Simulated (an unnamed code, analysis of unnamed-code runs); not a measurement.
# A defect in a sheet: V_Pb-I_O in monolayer PbO, part 3 of 3

We look for the structure, spin, formation energy and gap states of neutral V_Pb-I_O in monolayer PbO. Model: a cell of 32 host atoms with 1 Pb and 1 O taken out and 1 I put in.

unnamed code; plane-wave PAW DFT, PBE; supercells relaxed in a periodic cell with vacuum, the primitive cell and the final single points with the Coulomb interaction cut along the normal.

So far. Step 4 (Band edges against the vacuum level): The band edges were searched for over the zone, on the density of this mesh. The valence top lies 4.86 eV and the conduction bottom 1.94 eV below the vacuum level: a gap of 2.93 eV. Step 5 (Relaxing the neutral defect): With the common shift of the atoms taken out, the largest displacement is 2.02 Å, and the sheet with its defect is 1.81 Å thicker than the perfect one.

**6. Energies and states on the vacuum scale**

Level of this step: plane-wave PAW DFT, PBE, Coulomb cut-off along the normal; single point of a defect in a monolayer on the structure relaxed with PBE (unnamed code).

Single points with the cut-off give energies without the images along the normal, and levels against the vacuum; the images in the plane remain.

The cell differs from the one that the last finished run ended in (c 17.000 → 32.000 Å).

q0_M1.point.pbe/input.yaml reads:

```yaml
crystal:
  lattice:
    - [10.45407622, 0.0, 0.0]
    - [0.0, 11.47661691, 0.0]
    - [0.0, 0.0, 32.0]
  atoms:
    - { symbol: Pb, position: [0.0101437, -0.00878371, 0.46034533] }
    - { symbol: Pb, position: [0.50957726, 0.22477614, 0.54603321] }
[... 3 atom lines left out ...]
    - { symbol: O, position: [0.46395851, 0.41031656, 0.53278953] }
[... 6 atom lines left out ...]
    - { symbol: O, position: [0.49812566, 0.69726866, 0.49134863] }
[... 5 atom lines left out ...]
    - { symbol: Pb, position: [0.66784188, 0.47878286, 0.51544614] }
[... 4 atom lines left out ...]
    - { symbol: O, position: [0.69809276, 0.28134742, 0.5168971] }
[... 2 atom lines left out ...]
    - { symbol: Pb, position: [0.71413462, 0.76896256, 0.46577822] }
[... 2 atom lines left out ...]
    - { symbol: I, position: [0.66781451, 0.49840547, 0.41604762] }
    - { symbol: O, position: [0.71295131, 0.80051916, 0.53611762] }
  periodic: [true, true, false]
basis:
  ecutwfc: 420
  xc_grid: 2
hamiltonian:
  xc: pbe
kpoints:
  mp_grid: { grid: [1, 1, 1] }
magnetization:
  spin_polarized: true
  initial_magnetization: 1
  spin_locking: { lock_magnetization: hard }
scf:
  occupations: { method: fermi_dirac, width: 0.01 }
  max_iter: 100
output:
  forces: true
  eigenvalues: true
  eigenstates: { localisation: true }
  populations: true
  band_densities: [{ bands: [v1, v1] }, { bands: [c1, c1] }]
  write_density: true
  write_potential: true
  volumetric_format: npy
checkpoint:
  write: "../q0_M1.point.pbe.run"
  compress: false
  write_wavefunctions: false
  write_every: 100000
```

Run with:

```console
dft run input.yaml --threads 8 --pin off --max-ram 15073MiB --backend cpu --events-out ev --progress --plain --runs-dir out
```

Numbers of over 12 decimals in the logs are rounded to 6 here.

Log:

```text
[...]
Crystal: 31 atoms, lattice volume = 3839.278 Å³
Basis set: ecut = 420 eV, 75027 PW (Γ), exchange–correlation on 144×160×432 points (8 copies of the dense FFT grid, shifted against one another)
Bands: 191, of which v1, the nominal top of the filled ones, is band 159 counted from 1 (158 counted from 0)
Symmetry: 1 space group operations
[...]
k-points: 1
[...]
Starting moments: Σ|m| = 1 μB on 31 of 31 sites
[...]
SCF iter   1: F=—  HF=-194652.481815 eV  |F-HF|=—  |Δ(HF+E_count)|=         —  Δρ=2.82e-2 (↑2.73e-2 ↓2.82e-2)  dr2=1.60e2  dr2_m=1.30e-1  M=1.000 μB ∫|m|=1.077 μB  β_m=0.30  ethr=3.10e-3  ⟨swp⟩=9.0  Hψ=1901  notcnv=0  defer=9
[...]
SCF iter  22: F=-194614.134638 eV  HF=-194614.134638 eV  |F-HF|=4.07e-10  |Δ(HF+E_count)|=  3.78e-10  Δρ=1.18e-7 (↑1.01e-7 ↓1.18e-7)  dr2=1.36e-9  dr2_m=1.86e-10  M=1.000 μB ∫|m|=1.164 μB  ethr=1.00e-12  ⟨swp⟩=10.0  Hψ=2406  notcnv=0
SCF 1 converged in 22 iterations: F = -194614.134638 eV  dr2 = 1.36e-9
[...]
WARN: The output density's exchange-correlation potential varies sharply where the density is thin. Do not read a vacuum level from v_tot or v_xc, or from such a field of the output density. [...]
SCF converged after 22 iterations
[...]
Magnetization: 1.0000 μB (159.0000 up, 158.0000 down)
Absolute magnetization: 1.1594 μB (∫|ρ↑−ρ↓|, with the PAW one-centre terms)
[...]
Per-site moments (μB) at R_I (Å): [(0.00154787, 0.926609), (0.000664015, 0.916946), (0.00587437, 0.915872), [... 28 left out ...]
Free energy (F): -194614.134638 eV
[...]
Internal energy: -194614.134385 eV  (E = F + TS)
E sigma→0 (E₀):  -194614.134511 eV
Entropy (-TS):   -0.000252 eV (-0.008 meV/atom)
Fermi energy:    -4.959907 (↑ -3.589567, ↓ -4.959974) eV
[...]
--- Forces (eV/Å), atoms counted from 1 ---
  atom   1  Pb    -0.00093303    -0.00421910    -0.01959195
  atom   2  Pb    -0.00596946     0.00487697    -0.01252181
  [... 3 atoms left out ...]
  atom   6  O      0.00466901    -0.00251767     0.00263377
  [... 5 atoms left out ...]
  atom  12  Pb     0.00095137     0.00159657    -0.01116993
  atom  13  O      0.01059887     0.00075827     0.01648235
  [... 5 atoms left out ...]
  atom  19  Pb    -0.00581680    -0.00309470    -0.00453622
  atom  20  Pb    -0.00238805     0.00617607    -0.01560291
  [... 1 atom left out ...]
  atom  22  O     -0.00213323     0.00334702     0.00646485
  [... 1 atom left out ...]
  atom  24  O     -0.00302799    -0.00175224     0.01546201
  [... 2 atoms left out ...]
  atom  27  Pb     0.00166077     0.00138596    -0.01393881
  atom  28  O     -0.00300448     0.00371044     0.00795430
  [... 1 atom left out ...]
  atom  30  I     -0.00482233    -0.00497858     0.00568406
  [... 1 atom left out ...]
  max |Σ_I F_I| component: 2.88e-6 eV/Å
--- Band table (eV) ---
[...]
° read free of the cell's end (the report's vacuum.weakly_bound_levels)
  °? not known for the slab's own: over its row's bound_up_to_ev there, or no deeper under its free states than its continued_xc_part_ev in size
--- Löwdin populations: 31 sites ---
  site symbol       q [e]    m [muB]
     0     Pb     13.1330     0.0002
     1     Pb     13.1415    -0.0001
  [... 3 atoms left out ...]
     5      O      6.7715     0.0262
  [... 5 atoms left out ...]
    11     Pb     13.1477    -0.0045
    12      O      6.7700     0.0255
  [... 5 atoms left out ...]
    18     Pb     13.1810     0.0007
    19     Pb     13.1183     0.0287
  [... 1 atom left out ...]
    21      O      6.7542     0.1325
  [... 1 atom left out ...]
    23      O      6.7637     0.0198
  [... 2 atoms left out ...]
    26     Pb     13.1376     0.0109
    27      O      6.7589     0.0617
  [... 1 atom left out ...]
    29      I     17.2654     0.0993
  [... 1 atom left out ...]
  spilling = 0.003826 (of n_electrons = 317.000000)
--- Band densities, each state counted as filled ---
  window                                       electrons  max residual (eV)  cut levels
  bands: [v1, v1]                    1.000000 + 1.000000             2.9e-6           0
  bands: [c1, c1]                    1.000000 + 1.000000             2.2e-4           0
```

Run time: 65 s. Hardware: 8 threads of Arm Neoverse V1, shared host; peak memory 4.6 GiB; 8.3 min of CPU time.

With the cut-off the largest force on the relaxed structure is 0.020 eV/Å, so the structure stays at rest.

States next to the filling edge at the first k-point, on the run's own zero (eigenstates.tsv). The participation number counts the atoms that a state is spread over, of 31; bands count from 0.

```csv
spin,band,energy (eV),occupation,participation,largest share on,share
down,152,-5.303,1.00,17.2,I30,0.13
down,153,-5.290,1.00,16.6,I30,0.14
down,154,-5.229,1.00,22.3,O15,0.08
down,155,-5.201,1.00,18.1,O6,0.11
down,156,-5.069,1.00,22.1,O28,0.08
down,157,-5.024,1.00,17.6,O13,0.13
down,158,-4.896,0.00,15.4,O22,0.11
down,159,-2.097,0.00,13.1,Pb27,0.21
down,160,-1.983,0.00,23.5,Pb10,0.09
down,161,-1.962,0.00,19.1,Pb19,0.13
down,162,-1.823,0.00,23.8,Pb17,0.10
up,153,-5.341,1.00,17.0,I30,0.12
up,154,-5.299,1.00,20.9,O6,0.10
up,155,-5.246,1.00,19.0,I30,0.10
up,156,-5.136,1.00,22.9,O6,0.08
up,157,-5.076,1.00,21.8,O21,0.08
up,158,-5.072,1.00,15.0,O13,0.17
up,159,-2.112,0.00,13.5,Pb27,0.21
up,160,-2.004,0.00,24.2,Pb27,0.09
up,161,-1.976,0.00,17.5,Pb19,0.14
up,162,-1.848,0.00,24.2,Pb17,0.09
up,163,-1.771,0.00,16.4,Pb19,0.16
```

Under PBE at the zone centre alone, the highest filled state is spin down, spread over 18 of 31 atoms, and the lowest empty one, 0.13 eV above it, is spin down, spread over 15 of 31 atoms.

Löwdin populations of the atoms near the centre, and their excess over far atoms of the same element, which can also hold differences between inequivalent host sites (the log counts sites from 0):

```csv
atom,distance from the centre (Å),electrons,excess
Pb19,1.75,13.181,0.045
I30,1.86,17.265,-
O13,2.37,6.770,0.006
O6,2.79,6.771,0.007
Pb27,3.09,13.138,0.002
O24,3.34,6.764,-0.001
O22,3.79,6.754,-0.010
Pb12,3.81,13.148,0.012
```

The largest moments in the atoms' spheres: O22 0.12, O15 0.12, O21 0.09, I30 0.07, O28 0.06, O8 0.06 μB.

Spin density in the ca plane at fractional y = 0.522, through the centre, with atoms of Pb and O and I within 0.45 Å of it.

Values in units of 1e-2 e/Å³, 13 rows by 16 columns, each cell a mean:
```
 0.0  0.0  0.0  0.0  0.0  0.1  0.9  0.7  0.0  0.1  0.1  0.0  0.0  0.0  0.0  0.0
 0.0  0.0  0.0  0.0  0.0  0.0  0.1  0.3 -0.1  0.1  0.0  0.0  0.0  0.0  0.0  0.0
 0.0  0.0  0.0  0.0  0.0  0.1  0.2  0.0  0.0  0.0  0.0  0.0  0.0  0.0  0.0  0.0
 0.0  0.0  0.0  0.0  0.0  0.2  0.3  0.0  0.0  0.0  0.1  0.0  0.0  0.0  0.0  0.0
 0.0  0.0  0.0  0.0  0.0  0.0  0.9  0.7  0.0  0.0  0.0  0.0  0.0  0.0  0.0  0.0
 0.0  0.0  0.0  0.0  0.0  0.1  1.3  0.8  0.0  0.0  0.0  0.0  0.0  0.0  0.0  0.0
 0.0  0.0  0.0  0.0  0.0  0.0  0.2  0.1  0.0  0.0  0.0  0.0  0.0  0.0  0.0  0.0
 0.0  0.0  0.0  0.0  0.0  0.0  0.0  0.0  0.0  0.0  0.0  0.0  0.0  0.0  0.0  0.0
 0.0  0.0  0.0  0.0  0.0  0.0  0.0  0.0  0.0  0.0  0.0  0.2  0.1  0.0  0.0  0.0
 0.0  0.0  0.0  0.0  0.0  0.0  0.0  0.2  1.6  1.2  0.1  0.4  0.1  0.0  0.0  0.0
 0.0  0.0  0.0  0.0  0.0  0.0  0.0  0.5  7.7  1.2  0.1  0.3  0.1  0.0  0.0  0.0
 0.0  0.0  0.0  0.0  0.0  0.1  0.5  0.5  0.2  0.0  0.0  0.1  0.0  0.0  0.0  0.0
 0.0  0.0  0.0  0.0  0.0  0.1  1.4  0.7 -0.2 -0.1  0.0  0.0  0.0  0.0  0.0  0.0
```
Columns run along c (16.0 Å, from fractional 0.22 to 0.72 of the cell), rows up along a (10.5 Å). Atoms in or near the plane, at fractional coordinates: Pb at (0.46, 0.00), O at (0.48, 0.21), I at (0.42, 0.67).

Electrostatic potential energy in the ca plane at fractional y = 0.522, through the centre, with atoms of Pb and O and I within 0.45 Å of it. With pseudopotentials it is smooth inside the atoms' cores, unlike the true potential.

Values in eV, 13 rows by 16 columns, each cell a mean:
```
  0   0   0   0   0   0  -5 -33 -29  -2   1   0   0   0   0   0
  0   0   0   0   0   0  -1  -7  -5   0   1   0   0   0   0   0
  0   0   0   0   1   0  -4  -2  -1  -4  -2  -1   0   0   0   0
  0   0   0   1   1  -8 -16 -12  -5 -29 -19  -2   0   0   0   0
  0   0   0   1   0 -11  -9 -15  -7 -36 -25  -2   0   0   0   0
  0   0   0   1   1  -2 -12  -5  -2 -12  -7  -1   0   0   0   0
  0   0   0   0   1   1   0   1   1   0   0   0   0   0   0   0
  0   0   0   0   0   1   1   1   1   0  -2  -1   0   0   0   0
  0   0   0   0   0   0   0   1   1  -4 -23 -11  -1   0   0   0
  0   0   0   0   0   0   0   1 -14 -11 -37 -22  -1   0   0   0
  0   0   0   0   0   0   0   0 -27 -10 -18  -8  -1   0   0   0
  0   0   0   0   0   0  -2 -13 -11  -1  -2  -1   0   0   0   0
  0   0   0   0   0   0  -6 -35 -32  -3   0   0   0   0   0   0
```
Columns run along c (16.0 Å, from fractional 0.22 to 0.72 of the cell; values clipped at the 3rd and 97th percentile), rows up along a (10.5 Å). Atoms in or near the plane, at fractional coordinates: Pb at (0.46, 0.00), O at (0.48, 0.21), I at (0.42, 0.67).

Valence density in the ca plane at fractional y = 0.522, through the centre, with atoms of Pb and O and I within 0.45 Å of it. It is the smooth field of the valence electrons, not physical close to the nuclei.

Ten steps, logarithmic in the rise over the least value, from '0' (0 e/Å³) to '9' (12 e/Å³), each cell a mean:
```
00000000000000000125788632221000000000000000
00000000000000000013565422321000000000000000
00000000000000000011222212221000000000000000
00000000000000000011111011111000000000000000
00000000000000011221110001111000000000000000
00000000000000123443211112332100000000000000
00000000000000135776421135664310000000000000
00000000000001246998432246775310000000000000
00000000000000236897421235775310000000000000
00000000000000124554321123443210000000000000
00000000000000012222110011221100000000000000
00000000000000000111000000011000000000000000
00000000000000000000000000011100000000000000
00000000000000000000000000011100000000000000
00000000000000000000000000011111000000000000
00000000000000000000000000123432100000000000
00000000000000000000001222246654210000000000
00000000000000000000024554346764210000000000
00000000000000000000136875345653210000000000
00000000000000000000125775323332100000000000
00000000000000000001123443111111000000000000
00000000000000000012344321000000000000000000
00000000000000000124677531000000000000000000
00000000000000000135898642110000000000000000
```
Columns run along c (16.0 Å, from fractional 0.22 to 0.72 of the cell), rows up along a (10.5 Å). Atoms in or near the plane, at fractional coordinates: Pb at (0.46, 0.00), O at (0.48, 0.21), I at (0.42, 0.67).

Formation energy from total energies, with Pb (fcc), O (O2 molecule) and I (solid I2 (Cmce)) as references:

```csv
total moment (μB),formation energy (eV)
1,3.80
```

**7. Summary of results**

| Property | Result |
| --- | --- |
| valence top of the perfect sheet below vacuum | 4.86 eV |
| gap of the perfect sheet (PBE) | 2.93 eV |
| largest displacement, common shift taken out | 2.02 Å |
| atoms nearest to the centre | Pb 1.75, I 1.86, O 2.37, O 2.79, Pb 3.09, O 3.34 Å |
| formation energy, elements as references (PBE) | 3.80 eV |
| moment of the lowest state among those obtained | 1 μB |
| levels over 0.1 eV inside the gap, on about a quarter of the atoms or fewer | 0 |
| further levels over 0.1 eV inside the gap, spread wider | 2 |

What this shows: Under PBE the neutral defect costs 3.80 eV against the perfect sheet and the elements' reference phases, with the moment held at 1 μB, the only one obtained. At the first k-point no level inside the gap and clear of its edges is confined to about a quarter of the atoms or fewer. 2 more levels lie inside the gap, spread over more atoms. I30 ended over 1.5 Å outside the sheet's faces, which is the added thickness: the defect has come apart or moved onto the surface, and energy and levels belong to that end structure, not to the site it was built on. What this leaves open: the images lie 10.5 Å apart in the plane; semilocal functionals make the gap too small and spread bound carriers; Kohn–Sham levels are not transition levels, and excitons, strong in sheets, are left out; spin–orbit coupling, which matters for the heavy atoms here, is left out; the binding of the gas molecule that sets a chemical potential is uncorrected; a free-standing sheet, no substrate.

[Logs are printed without paths, hosts, clocks, repeated set-up lines and the standing remarks that a program may print on its own settings, such as how far it seeks lower states.]

[Hosts, paths, dates, database ids (printed as entryN), source tags and the programs' standing remarks are cut or masked in the printed files.]

[Maps of the electrostatic potential energy from the unnamed code leave out the sawtooth potential of an applied field or a dipole correction, so their vacuum need not be flat.]
